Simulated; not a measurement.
# The substitutional impurity Ca_Mg in MgF2 (P4_2/mnm) at charge +1, part 2 of 2

One charge state (+1) of a substitutional impurity in MgF2 (P4_2/mnm), run in a cell of 72 host atoms with 1 Mg taken out and 1 Ca put in.

Plane-wave PAW DFT, PBEsol; relaxation and single points of a defect supercell at fixed charge in a uniform background.

So far: The starting structure; Relaxation, PBEsol.

### Step 3. Levels and charges at this geometry

Level of this step: plane-wave PAW DFT, PBEsol; single point of a charged defect supercell on the structure relaxed with PBEsol; PAW set soft_1.

Defect states can disperse in a cell of this size, so the energy is taken again at a 2×2×2 shifted mesh, on the relaxed structure. This run also reports how far each state near the gap is spread, and the spin density at the nuclei.

The sampling is now a 2×2×2 shifted mesh.

Contents of qp1_M1.point/input.yaml:

```yaml
crystal:
  checkpoint: "../qp1_M1.relax.run"
  host: checkpoint
total_charge: 1
basis:
  ecutwfc: 420
  xc_grid: 2
hamiltonian:
  xc: pbesol
  pseudopotentials: { kind: paw, paw: { folder: soft_1 }, xc_functional: pbe }
kpoints:
  mp_grid: { grid: [2, 2, 2], shift: [0.5, 0.5, 0.5] }
magnetization:
  spin_polarized: true
  initial_magnetization: 1
  spin_locking: { lock_magnetization: hard }
scf:
  occupations: { method: fermi_dirac, width: 0.01 }
  max_iter: 60
output:
  forces: true
  eigenvalues: true
  charged_corrections:
    epsilon: [2.03, 2.03, 2.06]
    static_epsilon: [5.73, 5.73, 4.84]
    defect_position: [0.5, 0.5, 0.666667]
  eigenstates: { localisation: true }
  populations: true
  efg: {}
checkpoint:
  read: "../qp1_M1.relax.run"
  write: "../qp1_M1.point.run"
  compress: false
  write_wavefunctions: false
  write_every: 100000
```

The run is started by

```sh
$ dft run input.yaml --threads 4 --pin off --max-ram 7536MiB --backend cpu --events-out ev --progress --plain --runs-dir out
```

Numbers of over 12 decimals in the logs are rounded to 6 here.

The log of the run:

```text
[...]
crystal.checkpoint: the structure is that of <dir>, a `relax` run, at its step 5: its result, under pbesol at a charge of 1 e; 72 atoms read, 0 with a starting moment; crystal.structure_sha256 for this input is
[...]
Crystal: 72 atoms, lattice volume = 791.292 Å³
Basis set: ecut = 420 eV, 15483 PW (Γ), exchange–correlation on 128×128×128 points (8 copies of the dense FFT grid, shifted against one another)
Bands: 360, of which v1, the nominal top of the filled ones, is band 288 counted from 1 (287 counted from 0)
Symmetry: 1 space group operations
[...]
k-points: 4 of 8 (time reversal used)
[...]
Starting moments: Σ|m| = 1 μB on 72 of 72 sites; this step starts from the density that it was given
[...]
SCF iter   8: F=-84315.293458 eV  HF=-84315.293458 eV  |F-HF|=7.42e-10  |Δ(HF+E_count)|=   4.18e-9  Δρ=5.82e-7 (↑4.32e-7 ↓5.82e-7)  dr2=4.34e-9  dr2_m=5.39e-10  M=1.000 μB ∫|m|=1.088 μB  ethr=2.18e-12  ⟨swp⟩=2.0  Hψ=4980  notcnv=0
SCF 1 converged in 8 iterations: F = -84315.293458 eV  dr2 = 4.34e-9
[...]
SCF converged after 8 iterations
Stability checked in part: among states of this total moment the steps that led to this state did not find it unstable. No probe was made; neither looks for a lower state of another moment (fixed_total_moment; see scf.lower_state_search)
Magnetization: 1.0000 μB (288.0000 up, 287.0000 down)
Absolute magnetization: 1.0894 μB (∫|ρ↑−ρ↓|, with the PAW one-centre terms)
[...]
Per-site moments (μB) at R_I (Å): [(-0.00026893, 0.819953), (-0.000210378, 0.814802), (0.026362, 0.823130), [... 69 left out ...]
Free energy (F): -84315.293458 eV
[...]
Internal energy: -84315.293441 eV  (E = F + TS)
E sigma→0 (E₀):  -84315.293450 eV
Entropy (-TS):   -0.000018 eV (-0.000 meV/atom)
Fermi energy:    2.174932 (↑ 6.015669, ↓ 2.117180) eV
[...]
--- Forces (eV/Å), atoms counted from 1 ---
  atom   1  Mg     0.00021473    -0.00202814     0.00391402
  atom   2  Mg    -0.00203979    -0.00367280     0.00164702
  [... 12 atoms left out ...]
  atom  15  F      0.00149581     0.00126269     0.00277824
  [... 12 atoms left out ...]
  atom  28  F      0.00278295     0.00121436     0.00503455
  [... 5 atoms left out ...]
  atom  34  F     -0.00052600    -0.00323349    -0.00468275
  [... 13 atoms left out ...]
  atom  48  F      0.00164452     0.00292311     0.00387281
  [... 2 atoms left out ...]
  atom  51  F     -0.00451637    -0.00143071     0.00097162
  [... 2 atoms left out ...]
  atom  54  F     -0.00332467    -0.00118466    -0.00473370
  [... 1 atom left out ...]
  atom  56  Mg     0.00356171     0.00270651     0.00551777
  [... 5 atoms left out ...]
  atom  62  Mg    -0.00266583    -0.00267795    -0.00668342
  [... 5 atoms left out ...]
  atom  68  Ca     0.00251595    -0.00210258     0.00014716
  [... 2 atoms left out ...]
  atom  71  F     -0.00239648    -0.00073543    -0.00299751
  [... 1 atom left out ...]
  max |Σ_I F_I| component: 8.91e-6 eV/Å
--- PAW observables at the nuclei: V_zz in 10²¹ V/m², potentials from the cell's mean, atoms counted from 1 ---
  [... 28 lines on atoms farther from the defect left out ...]
  atom  15  F  V_zz =    -2.921590   η = 0.9475   by run symmetry: allowed
            electrostatic potential = -735.713854 V   contact ρ = 3114.964599 e/Å³   contact ρ_s (e/Å³): all electrons +0.002058, valence +0.024191
  [... 24 lines on atoms farther from the defect left out ...]
  atom  28  F  V_zz =    +4.016128   η = 0.3760   by run symmetry: allowed
[...]
atom  34  F  V_zz =    +4.016946   η = 0.3763   by run symmetry: allowed
[...]
atom  48  F  V_zz =    +4.010411   η = 0.3822   by run symmetry: allowed
[...]
atom  51  F  V_zz =    -3.830084   η = 0.4145   by run symmetry: allowed
[...]
atom  54  F  V_zz =    +4.011512   η = 0.3811   by run symmetry: allowed
[...]
atom  56  Mg V_zz =    +0.382871   η = 0.3853   by run symmetry: allowed
[...]
atom  62  Mg V_zz =    +0.382771   η = 0.3871   by run symmetry: allowed
[...]
atom  68  Ca V_zz =    +2.839812   η = 0.0977   by run symmetry: allowed
[...]
atom  71  F  V_zz =    -2.915952   η = 0.9500   by run symmetry: allowed
[...]
F Makov-Payne    = n/a  (the rows are of the electrons' constant alone; dft place-levels tells what screens the charge)
[...]
--- Band table (eV; the first three rows and the last of 8) ---
[...]
[... further k-points left out ...]
--- Löwdin populations: 72 sites ---
  site symbol       q [e]    m [muB]
     0     Mg      8.3414    -0.0006
     1     Mg      8.3412    -0.0005
  [... 12 atoms left out ...]
    14      F      7.7656     0.0126
  [... 12 atoms left out ...]
    27      F      7.7581     0.0217
  [... 5 atoms left out ...]
    33      F      7.7581     0.0217
  [... 13 atoms left out ...]
    47      F      7.7581     0.0217
  [... 2 atoms left out ...]
    50      F      7.7610     0.0159
  [... 2 atoms left out ...]
    53      F      7.7581     0.0218
  [... 1 atom left out ...]
    55     Mg      8.3412    -0.0006
  [... 5 atoms left out ...]
    61     Mg      8.3412    -0.0006
  [... 5 atoms left out ...]
    67     Ca      8.2428    -0.0004
  [... 2 atoms left out ...]
    70      F      7.7656     0.0127
  [... 1 atom left out ...]
  spilling = 0.004349 (of n_electrons = 575.000000)
```

Run time: 3.9 min. Hardware: 4 threads of Arm Neoverse V1, shared host; peak memory 5.3 GiB.

Under PBEsol at a 2×2×2 shifted mesh the largest force component on this structure is 0.01 eV/Å.

States next to the filling edge at the first k-point, on the run's own zero (eigenstates.tsv). The participation number counts the atoms that a state is spread over, of 72; bands count from 0.

```
spin  band  energy (eV)  occupation  participation  largest share on  share
down   281        1.920        1.00           36.1                F9   0.06
down   282        1.931        1.00           32.1               F69   0.07
down   283        1.938        1.00           33.8               F23   0.05
down   284        1.986        1.00           27.0               F59   0.09
down   285        2.010        1.00           39.0               F65   0.05
down   286        2.015        1.00           28.6               F47   0.06
down   287        2.212        0.00           45.9               F58   0.03
down   288        9.899        0.00           70.4               F33   0.02
down   289       11.098        0.00           55.2               F33   0.03
down   290       11.150        0.00           53.6                F3   0.04
down   291       11.200        0.00           57.9              Ca68   0.05
  up   282        1.871        1.00           35.1               F41   0.05
  up   283        1.872        1.00           34.1               F69   0.06
  up   284        1.919        1.00           28.9               F59   0.08
  up   285        1.941        1.00           38.9                F3   0.05
  up   286        1.942        1.00           30.9               F47   0.06
  up   287        2.139        1.00           47.1                F4   0.03
  up   288        9.892        0.00           70.4               F33   0.02
  up   289       11.088        0.00           55.2               F33   0.03
  up   290       11.140        0.00           53.7               F65   0.03
  up   291       11.192        0.00           58.5              Ca68   0.05
  up   292       11.800        0.00            3.0              Ca68   0.57
```

Under PBEsol at the first k-point of a 2×2×2 shifted mesh, the highest filled state is spin up, spread over 47 of 72 atoms, and the lowest empty one, 0.07 eV above it, is spin down, spread over 46 of 72 atoms.

Valence electrons by atom (Löwdin), nearest atoms first, with the excess over far atoms of the same element, which can also hold differences between inequivalent host sites (the log counts sites from 0):

```csv
atom,distance from the centre (Å),electrons,excess
Ca68,0.01,8.243,-
F71,2.15,7.766,0.008
F15,2.16,7.766,0.008
F48,2.19,7.758,0.000
F54,2.19,7.758,0.000
F28,2.20,7.758,0.000
F34,2.20,7.758,0.000
Mg62,3.11,8.341,0.000
```

The atoms' spheres hold 0.96 of the 1 μB, none over 0.03 μB.

Isotropic hyperfine couplings from the contact spin densities (Fermi contact term with core polarisation, no dipolar part), the largest:

```csv
atom,isotope,distance from the centre (Å),contact spin density (e/Å³),A (MHz)
F59,19F,3.66,0.00692,4.3
F9,19F,3.66,0.00689,4.3
F65,19F,3.65,0.00676,4.2
F3,19F,3.66,0.00675,4.2
F4,19F,5.97,0.00637,4.0
F58,19F,5.97,0.00637,4.0
F60,19F,5.97,0.00632,3.9
F6,19F,5.97,0.00629,3.9
F29,19F,4.72,0.00603,3.8
F21,19F,4.72,0.00600,3.7
```

From the caveats of place-levels on the PBEsol run of this state at a 2×2×2 shifted mesh, each cut to its opening words:

- charge +1 (1 μB): it parts from the run at its places by a charge that spreads by about 4.2 Å along one vector (1.6 Å or more is wide), by its potential at epsilon [2.03, 2.03, [...]
- charge +1 (1 μB): a band-filling correction moves a carrier to the host's band edge, which changes its energy by -0.315 eV
- charge +1 (1 μB): its alignment with the host at atomic sites is doubtful: the mean over the far sites moves by +0.0763 eV from their farther parts to their nearer, more than [...]

### Step 4. Summary of results

```yaml
charge: +1
total_moment: 1.00 μB, locked in the input
energy_gained_in_the_first_finished_relaxation_of_this_state_as_set_up: 2.09 eV, from the randomly displaced start
largest_displacement_from_the_ideal_sites: 0.20 Å
neighbours_of_ca68: F 2.15, F 2.15, F 2.20, F 2.20, F 2.20, F 2.20 Å
move_of_ca68_off_its_site: 0.00 Å
highest_filled_state_at_the_first_k_point: spin up, spread over 47 of 72 atoms
lowest_empty_state_at_the_first_k_point: 0.07 eV above it, spin down, spread over 46 of 72 atoms
```

At charge +1 the cell relaxes by 2.09 eV from its start (a figure that depends in part on that start) in its first finished relaxation; after the last one (PBEsol) atoms stand up to 0.20 Å from the ideal sites; at the first k-point the highest filled state is spread over 47 of 72 atoms and the lowest empty one lies 0.07 eV above it. place-levels (PBEsol) holds charge +1 at 1 μB, and puts (+1/0) at 0.00 eV (with band filling) above the valence top, with a gap of 6.89 eV. The energy fell by 2.086 eV from the randomly displaced start; against the sites as typed, F34 ends farthest off, by 0.20 Å, once the mean shift is taken out. Against a neutral run at the same places, place-levels reads the difference in charge as wide (4.16 Å where it is widest against the cell, wide from 1.61 Å); the carrier so read can be that of either run. Under PBEsol at a 2×2×2 shifted mesh, the place-levels run that reads this state adds a band-filling term of -0.32 eV, which it does where it finds carriers beyond a band edge of the host. Under PBEsol the spin or a carrier reads as spread out; as far as it is, those hyperfine couplings shrink as the cell grows and aren't those of a centre alone. Keep in mind: PBEsol makes the gap too small and tends to spread out bound carriers.

[Logs are printed without paths, hosts, clocks, repeated set-up lines and the standing remarks that a program may print on its own settings, such as how far it seeks lower states.]

[Hosts, paths, dates, database ids (printed as entryN), source tags and the programs' standing remarks are cut or masked in the printed files.]

[A defect's name tells the site on which it was built; relaxed atoms can leave that site.]

[For some hosts the program warned that the k-mesh of the response run may be too coarse for force constants and the static dielectric constant; such warnings are not shown here.]
